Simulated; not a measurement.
# Meshes and cutoff for the phonons of KI (Pm-3m), part 3 of 4

Wanted: convergence of the phonons of KI (Pm-3m) against cost.

DFT LDA, scalar-relativistic, plane waves, PAW; PAW set soft_1.

So far. Step 6 (Another q mesh, k-mesh 12×12×12, q mesh 6×6×6): The mean frequency is 75.7 cm⁻¹, +0.0 cm⁻¹ against the base run, whose k mesh differs too. Step 10 (Another k mesh, k-mesh 6×6×6, q mesh 2×2×2): The highest optical mode at the zone centre (no LO-TO term) is 88.1 cm⁻¹, -0.1 cm⁻¹ against the base run. The relaxed cell has a = 4.121 Å (conventional setting).

## (11) Another k mesh, q mesh 2×2×2

The k mesh is changed to 8×8×8 on a small fixed q mesh, to find the coarsest that serves.

Input file input.yaml:

```yaml
crystal:
  lattice:
    - [4.1212982308, 0.0, 0.0]
    - [0.0, 4.1212982308, 0.0]
    - [0.0, 0.0, 4.1212982308]
  atoms:
    - { symbol: K, position: [0.0, 0.0, 0.0] }
    - { symbol: I, position: [0.5, 0.5, 0.5] }
kpoints:
  mp_grid: { grid: [8, 8, 8] }
hamiltonian:
  xc: lda
  pseudopotentials: { kind: paw, paw: { folder: soft_1 }, xc_functional: pbe }
scf:
  occupations: { method: fixed }
output:
  eigenvalues: true
phonons:
  method: dfpt
  dielectric: true
  rigid_motions: translations
  qmesh: [2, 2, 2]
  temperatures: { t_max: 1000, t_step: 50 }
  qpath:
    path:
      - [[0.0, 0.0, 0.0], [0.0, 0.5, 0.0], [0.5, 0.5, 0.0], [0.0, 0.0, 0.0], [0.5, 0.5, 0.5], [0.0, 0.5, 0.0]]
      - [[0.5, 0.5, 0.5], [0.5, 0.5, 0.0]]
    npoints: 10
```

Command:

```console
$ dft run input.yaml --threads 4 --pin off --max-ram 10240MiB --backend cpu --events-out ev --progress --plain --runs-dir out
```

Numbers of over 12 decimals in the logs are rounded to 6 here.

Log:

```text
[...]
Crystal: 2 atoms, lattice volume = 70.001 Å³
Basis set: ecut = 420 eV, 1357 PW (Γ), exchange–correlation on 60×60×60 points (8 copies of the dense FFT grid, shifted against one another)
Bands: 17, of which v1, the nominal top of the filled ones, is band 13 counted from 1 (12 counted from 0)
Symmetry: 48 space group operations
k-points: 75 of 512 (irreducible under 8 space group operations, time reversal used)
[...]
optical modes at Γ + LO–TO along q̂ = [0.0000, 1.0000, 0.0000]:
      ω (cm⁻¹)  modes    IR ((D/Å)²/amu)
         88.12      2             2.3101
        132.71      1             1.1550
  optical modes at Γ + LO–TO along q̂ = [0.0000, 0.0000, 1.0000]:
      ω (cm⁻¹)  modes    IR ((D/Å)²/amu)
         88.12      2             2.3101
        132.71      1             1.1550
--- Phonons (arbitrary-q DFPT): 4 irreducible q on the 2×2×2 mesh ---
[...]
interpolated dispersion: 63 rows × 6 modes
[...]
[key lines of the parts left out:]
SCF converged after 9 iterations
Free energy (F): -8855.113114 eV
Fermi energy:    4.893675 eV
```

The job ended after 26 s (4 threads of Intel Xeon Platinum 8488C (Sapphire Rapids), shared host; peak memory 0.73 GiB).

The highest optical mode at the zone centre (no LO-TO term) is 88.1 cm⁻¹, +0.0 cm⁻¹ against the base run.

## (12) Another k mesh, k-mesh 12×12×12, q mesh 2×2×2

The k mesh is changed to 12×12×12 on a small fixed q mesh, to find the coarsest that serves.

Changes to input.yaml since step 11:

```diff
@@ -9,3 +9,3 @@
 kpoints:
-  mp_grid: { grid: [8, 8, 8] }
+  mp_grid: { grid: [12, 12, 12] }
 hamiltonian:
```

Log:

```text
[...]
Crystal: 2 atoms, lattice volume = 70.001 Å³
Basis set: ecut = 420 eV, 1357 PW (Γ), exchange–correlation on 60×60×60 points (8 copies of the dense FFT grid, shifted against one another)
Bands: 17, of which v1, the nominal top of the filled ones, is band 13 counted from 1 (12 counted from 0)
Symmetry: 48 space group operations
k-points: 196 of 1728 (irreducible under 8 space group operations, time reversal used)
[...]
optical modes at Γ + LO–TO along q̂ = [0.0000, 1.0000, 0.0000]:
      ω (cm⁻¹)  modes    IR ((D/Å)²/amu)
         88.13      2             2.3190
        132.84      1             1.1595
  optical modes at Γ + LO–TO along q̂ = [0.0000, 0.0000, 1.0000]:
      ω (cm⁻¹)  modes    IR ((D/Å)²/amu)
         88.13      2             2.3190
        132.84      1             1.1595
--- Phonons (arbitrary-q DFPT): 4 irreducible q on the 2×2×2 mesh ---
[...]
interpolated dispersion: 63 rows × 6 modes
[...]
[key lines of the parts left out:]
SCF converged after 9 iterations
Free energy (F): -8855.113167 eV
Fermi energy:    4.893591 eV
```

Elapsed: 58 s, on 4 threads; peak memory 1.2 GiB; 3.6 min of CPU time.

The highest optical mode at the zone centre (no LO-TO term) is 88.1 cm⁻¹, +0.0 cm⁻¹ against the base run.

## (13) Comparing the runs

Times are for 4 threads of Intel Xeon Platinum 8488C (Sapphire Rapids), shared host. The runs compared:

| no. | k-mesh | lowest mode on the q mesh (acoustic modes at Γ apart) (cm⁻¹) | highest frequency on the path or at a solved wavevector (cm⁻¹) | time | memory (GiB) |
| --- | --- | --- | --- | --- | --- |
| 1 | 6×6×6 | 27.68 | 137.5 | 16 s | 0.58 |
| 2 | 8×8×8 | 28.1 | 137.5 | 26 s | 0.73 |
| 3 | 12×12×12 | 28.14 | 137.5 | 58 s | 1.2 |

The runs together. Table of phonon density of states by wavenumber; read off at these points; values in 1/cm⁻¹/cell:

| wavenumber (cm⁻¹) | 6×6×6 | 8×8×8 | 12×12×12 |
| --- | --- | --- | --- |
| 1.0 | 2.0e-5 | 2.0e-5 | 2.0e-5 |
| 5.0 | 3.0e-4 | 3.0e-4 | 3.0e-4 |
| 11.0 | 0.00195 | 0.00193 | 0.00193 |
| 15.0 | 0.0044 | 0.00436 | 0.00436 |
| 19.0 | 0.00791 | 0.00783 | 0.00782 |
| 25.0 | 0.0157 | 0.0154 | 0.0154 |
| 29.0 | 0.0315 | 0.0290 | 0.0288 |
| 33.0 | 0.0610 | 0.0618 | 0.0619 |
| 37.0 | 0.0635 | 0.0639 | 0.0640 |
| 39.0 | 0.0546 | 0.0558 | 0.0559 |
| 43.0 | 0.0469 | 0.0472 | 0.0472 |
| 47.0 | 0.0453 | 0.0454 | 0.0454 |
| 53.0 | 0.0454 | 0.0454 | 0.0454 |
| 57.0 | 0.0480 | 0.0482 | 0.0482 |
| 61.0 | 0.0554 | 0.0551 | 0.0551 |
| 67.0 | 0.103 | 0.0990 | 0.0983 |
| 69.0 | 0.178 | 0.180 | 0.180 |
| 71.0 | 0.123 | 0.126 | 0.126 |
| 77.0 | 0.0588 | 0.0589 | 0.0589 |
| 81.0 | 0.0600 | 0.0601 | 0.0601 |
| 85.0 | 0.0614 | 0.0614 | 0.0614 |
| 91.0 | 0.0507 | 0.0508 | 0.0508 |
| 95.0 | 0.0529 | 0.0527 | 0.0527 |
| 99.0 | 0.0595 | 0.0595 | 0.0595 |
| 105.0 | 0.0719 | 0.0718 | 0.0718 |
| 109.0 | 0.0562 | 0.0566 | 0.0566 |
| 113.0 | 0.0367 | 0.0368 | 0.0368 |
| 119.0 | 0.0282 | 0.0283 | 0.0282 |
| 123.0 | 0.0262 | 0.0263 | 0.0262 |
| 127.0 | 0.0253 | 0.0253 | 0.0252 |
| 133.0 | 0.0189 | 0.0191 | 0.0194 |
| 137.0 | 0.0033 | 0.00331 | 0.00337 |

The runs together, line C_V. C_V, 6×6×6 = 8×8×8 = 12×12×12 against temperature:

| temperature (K) | C_V, 6×6×6 = 8×8×8 = 12×12×12 (J/mol-atom/K) |
| --- | --- |
| 0 | 0 |
| 50 | 17.0 |
| 100 | 22.4 |
| 150 | 23.8 |
| 200 | 24.3 |
| 250 | 24.5 |
| 300 | 24.6 |
| 350 | 24.7 |
| 400 | 24.8 |
| 450 | 24.8 |
| 500 | 24.8 |
| 550 | 24.8 |
| 600 | 24.9 |
| 650 | 24.9 |
| 700 | 24.9 |
| 750 | 24.9 |
| 800 | 24.9 |
| 850 | 24.9 |
| 900 | 24.9 |
| 950 | 24.9 |
| 1000 | 24.9 |

## (14) Another cutoff, cutoff 170 eV, q mesh 2×2×2

The cutoff is set to 170 eV on a small fixed q mesh.

Changes to input.yaml since step 12:

```diff
@@ -9,3 +9,3 @@
 kpoints:
-  mp_grid: { grid: [12, 12, 12] }
+  mp_grid: { grid: [8, 8, 8] }
 hamiltonian:
@@ -19,4 +19,2 @@
   method: dfpt
-  dielectric: true
-  rigid_motions: translations
   qmesh: [2, 2, 2]
@@ -28 +26,3 @@
     npoints: 10
+basis:
+  ecutwfc: 170
```

Log:

```text
Warning: basis.ecutwfc = 170 eV is below the records' recommended 420 eV, and the density's cutoff is lower with it unless basis.ecutrho_ratio is high enough to keep the records' density cutoff: compare with a run at a higher cutoff
[...]
Crystal: 2 atoms, lattice volume = 70.001 Å³
Basis set: ecut = 170 eV, 365 PW (Γ), exchange–correlation on 36×36×36 points (8 copies of the dense FFT grid, shifted against one another)
Bands: 17, of which v1, the nominal top of the filled ones, is band 13 counted from 1 (12 counted from 0)
Symmetry: 48 space group operations
k-points: 35 of 512
[...]
SCF iter   1: F=—  HF=-8840.502317 eV  |F-HF|=—  |Δ(HF+E_count)|=         —  Δρ=6.79e-2  dr2=4.98e0  ethr=3.10e-3  ⟨swp⟩=4.5  Hψ=2569  notcnv=0  defer=49
[...]
SCF iter   9: F=-8837.416523 eV  HF=-8837.416523 eV  |F-HF|=3.64e-12  |Δ(HF+E_count)|=  2.18e-11  Δρ=8.58e-8  dr2=7.25e-12  ethr=1.00e-12  ⟨swp⟩=7.9  Hψ=3112  notcnv=0
SCF 1 converged in 9 iterations: F = -8837.416523 eV  dr2 = 7.25e-12
[...]
k-points: 75 of 512 (irreducible under 8 space group operations, time reversal used)
[...]
SCF iter   3: F=-8837.416523 eV  HF=-8837.416523 eV  |F-HF|=3.64e-12  |Δ(HF+E_count)|=  3.64e-12  Δρ=7.24e-8  dr2=3.32e-12  ethr=1.00e-12  ⟨swp⟩=1.0  Hψ=2850  notcnv=0
SCF 2 converged in 3 iterations: F = -8837.416523 eV  dr2 = 3.32e-12
[...]
SCF converged after 9 iterations
Free energy (F): -8837.416523 eV
[...]
Internal energy: -8837.416523 eV  (E = F + TS)
E sigma→0 (E₀):  -8837.416523 eV
Fermi energy:    4.887258 eV
[...]
--- Band table (eV; the first three rows and the last of 35) ---
  k-point 0: bands = [... 9 lower, -7.3811, 4.4852, 4.4852, 4.4852, 8.0868, 9.4528, 9.4528, 13.9727]
  k-point 1: bands = [... 9 lower, -7.2667, 3.9981, 4.5530, 4.5530, 8.5210, 9.5767, 9.9191, 14.0372]
  k-point 2: bands = [... 9 lower, -7.0625, 3.0383, 4.5483, 4.5483, 9.2292, 9.9129, 11.2744, 13.7669]
  k-point 34: bands = [... 9 lower, -6.7462, 2.8348, 2.8348, 2.8348, 10.6213, 10.6213, 10.6213, 14.6276]
[...]
ASR residual: 6.995e-5 → 0.000e0 eV/Å²; symmetrization residual: 1.446e-6 eV/Å²
  ASR residual per site (eV/Å²): 6.99e-5 5.27e-5
  Γ frequencies (cm⁻¹): 0.00 0.00 0.00 133.45 133.45 133.45
  Unit cell's response to a homogeneous field, on a k mesh of 8×8×8: 1 representative field direction (Σ response iterations 7)
  ε∞ (high-frequency dielectric tensor):
        3.591836    -0.000000    -0.000000
       -0.000000     3.591836     0.000000
       -0.000000     0.000000     3.591836
  ε⁰ (static dielectric tensor): not given — the deck does not say what the cell's rigid motions are, and on a molecule in a box or a wire the rigid rotations would enter the sum over the modes at Γ. For a crystal or a slab, whose only rigid motions are the translations, set phonons.rigid_motions: translations.
  Born effective charges Z* (e; rows j = field, columns β = displacement):
    site 0:
         1.18646    0.00000   -0.00000
        -0.00000    1.18646    0.00000
        -0.00000    0.00000    1.18646
    site 1:
        -1.18646   -0.00000    0.00000
         0.00000   -1.18646    0.00000
         0.00000    0.00000   -1.18646
  Z* charge neutrality: 3.916e-5 e pre-enforcement
[...]
optical modes at Γ without the LO–TO term, one row a degenerate level:
      ω (cm⁻¹)  modes    IR ((D/Å)²/amu)
        133.45      3             3.2597
  optical modes at Γ + LO–TO along q̂ = [1.0000, 0.0000, 0.0000]:
      ω (cm⁻¹)  modes    IR ((D/Å)²/amu)
        133.45      2             2.1731
        164.40      1             1.0866
  optical modes at Γ + LO–TO along q̂ = [0.0000, 1.0000, 0.0000]:
      ω (cm⁻¹)  modes    IR ((D/Å)²/amu)
        133.45      2             2.1731
        164.40      1             1.0866
  optical modes at Γ + LO–TO along q̂ = [0.0000, 0.0000, 1.0000]:
      ω (cm⁻¹)  modes    IR ((D/Å)²/amu)
        133.45      2             2.1731
        164.40      1             1.0866
--- Phonons (arbitrary-q DFPT): 4 irreducible q on the 2×2×2 mesh ---
[...]
interpolated dispersion: 63 rows × 6 modes
[...]
```

Run time: 8.8 s. Hardware: 4 threads; peak memory 0.55 GiB.

The run finished; it serves as a test, and its numbers are not taken as the result.

## (15) Another cutoff, cutoff 230 eV, q mesh 2×2×2

The cutoff is set to 230 eV on a small fixed q mesh.

Changes to input.yaml since step 14:

```diff
@@ -27,2 +27,2 @@
 basis:
-  ecutwfc: 170
+  ecutwfc: 230
```

Log:

```text
[...]
Crystal: 2 atoms, lattice volume = 70.001 Å³
Basis set: ecut = 230 eV, 515 PW (Γ), exchange–correlation on 48×48×48 points (8 copies of the dense FFT grid, shifted against one another)
Bands: 17, of which v1, the nominal top of the filled ones, is band 13 counted from 1 (12 counted from 0)
Symmetry: 48 space group operations
k-points: 35 of 512
[...]
SCF iter   1: F=—  HF=-8854.818413 eV  |F-HF|=—  |Δ(HF+E_count)|=         —  Δρ=4.65e-2  dr2=3.12e0  ethr=3.10e-3  ⟨swp⟩=4.4  Hψ=2807  notcnv=0  defer=37
[...]
SCF iter   9: F=-8853.453512 eV  HF=-8853.453512 eV  |F-HF|=5.46e-12  |Δ(HF+E_count)|=  8.19e-11  Δρ=7.19e-8  dr2=2.39e-12  ethr=1.00e-12  ⟨swp⟩=8.8  Hψ=4039  notcnv=0
SCF 1 converged in 9 iterations: F = -8853.453512 eV  dr2 = 2.39e-12
[...]
k-points: 75 of 512 (irreducible under 8 space group operations, time reversal used)
[...]
SCF iter   3: F=-8853.453512 eV  HF=-8853.453512 eV  |F-HF|=7.28e-12  |Δ(HF+E_count)|=  7.28e-12  Δρ=9.77e-8  dr2=7.72e-12  ethr=1.00e-12  ⟨swp⟩=1.0  Hψ=2850  notcnv=0
SCF 2 converged in 3 iterations: F = -8853.453512 eV  dr2 = 7.72e-12
[...]
SCF converged after 9 iterations
Free energy (F): -8853.453512 eV
[...]
Internal energy: -8853.453512 eV  (E = F + TS)
E sigma→0 (E₀):  -8853.453512 eV
Fermi energy:    4.920932 eV
[...]
--- Band table (eV; the first three rows and the last of 35) ---
  k-point 0: bands = [... 9 lower, -6.8120, 4.5138, 4.5138, 4.5138, 8.2183, 9.3095, 9.3095, 13.4798]
  k-point 1: bands = [... 9 lower, -6.7235, 3.9593, 4.5057, 4.5057, 8.6148, 9.3895, 9.7669, 13.3961]
  k-point 2: bands = [... 9 lower, -6.5292, 3.0430, 4.5263, 4.5263, 9.2999, 9.7484, 11.0300, 13.3133]
  k-point 34: bands = [... 9 lower, -6.1115, 2.8297, 2.8297, 2.8297, 10.4289, 10.4289, 10.4289, 14.1634]
[...]
ASR residual: 3.456e-5 → 0.000e0 eV/Å²; symmetrization residual: 1.328e-6 eV/Å²
  ASR residual per site (eV/Å²): 3.46e-5 2.59e-5
  Γ frequencies (cm⁻¹): 0.00 0.00 0.00 72.93 72.93 72.93
[...]
ε∞ (high-frequency dielectric tensor):
        3.578481    -0.000000    -0.000000
        0.000000     3.578481     0.000000
       -0.000000     0.000000     3.578481
[...]
Born effective charges Z* (e; rows j = field, columns β = displacement):
    site 0:
         1.21944    0.00000    0.00000
        -0.00000    1.21944    0.00000
         0.00000    0.00000    1.21944
    site 1:
        -1.21944   -0.00000   -0.00000
         0.00000   -1.21944    0.00000
         0.00000    0.00000   -1.21944
  Z* charge neutrality: 2.186e-5 e pre-enforcement
[...]
optical modes at Γ without the LO–TO term, one row a degenerate level:
      ω (cm⁻¹)  modes    IR ((D/Å)²/amu)
         72.93      3             3.4434
  optical modes at Γ + LO–TO along q̂ = [1.0000, 0.0000, 0.0000]:
      ω (cm⁻¹)  modes    IR ((D/Å)²/amu)
         72.93      2             2.2956
        122.85      1             1.1478
  optical modes at Γ + LO–TO along q̂ = [0.0000, 1.0000, 0.0000]:
      ω (cm⁻¹)  modes    IR ((D/Å)²/amu)
         72.93      2             2.2956
        122.85      1             1.1478
  optical modes at Γ + LO–TO along q̂ = [0.0000, 0.0000, 1.0000]:
      ω (cm⁻¹)  modes    IR ((D/Å)²/amu)
         72.93      2             2.2956
        122.85      1             1.1478
--- Phonons (arbitrary-q DFPT): 4 irreducible q on the 2×2×2 mesh ---
[...]
interpolated dispersion: 63 rows × 6 modes
[...]
```

Elapsed: 11 s, on 4 threads; peak memory 0.57 GiB.

The run finished; it serves as a test, and its numbers are not taken as the result.

(Part 3 of 4 ends here.)

[Logs are printed without paths, hosts, clocks, repeated set-up lines and the standing remarks that a program may print on its own settings, such as how far it seeks lower states.]

[Hosts, paths, dates, database ids (printed as entryN), source tags and the programs' standing remarks are cut or masked in the printed files.]
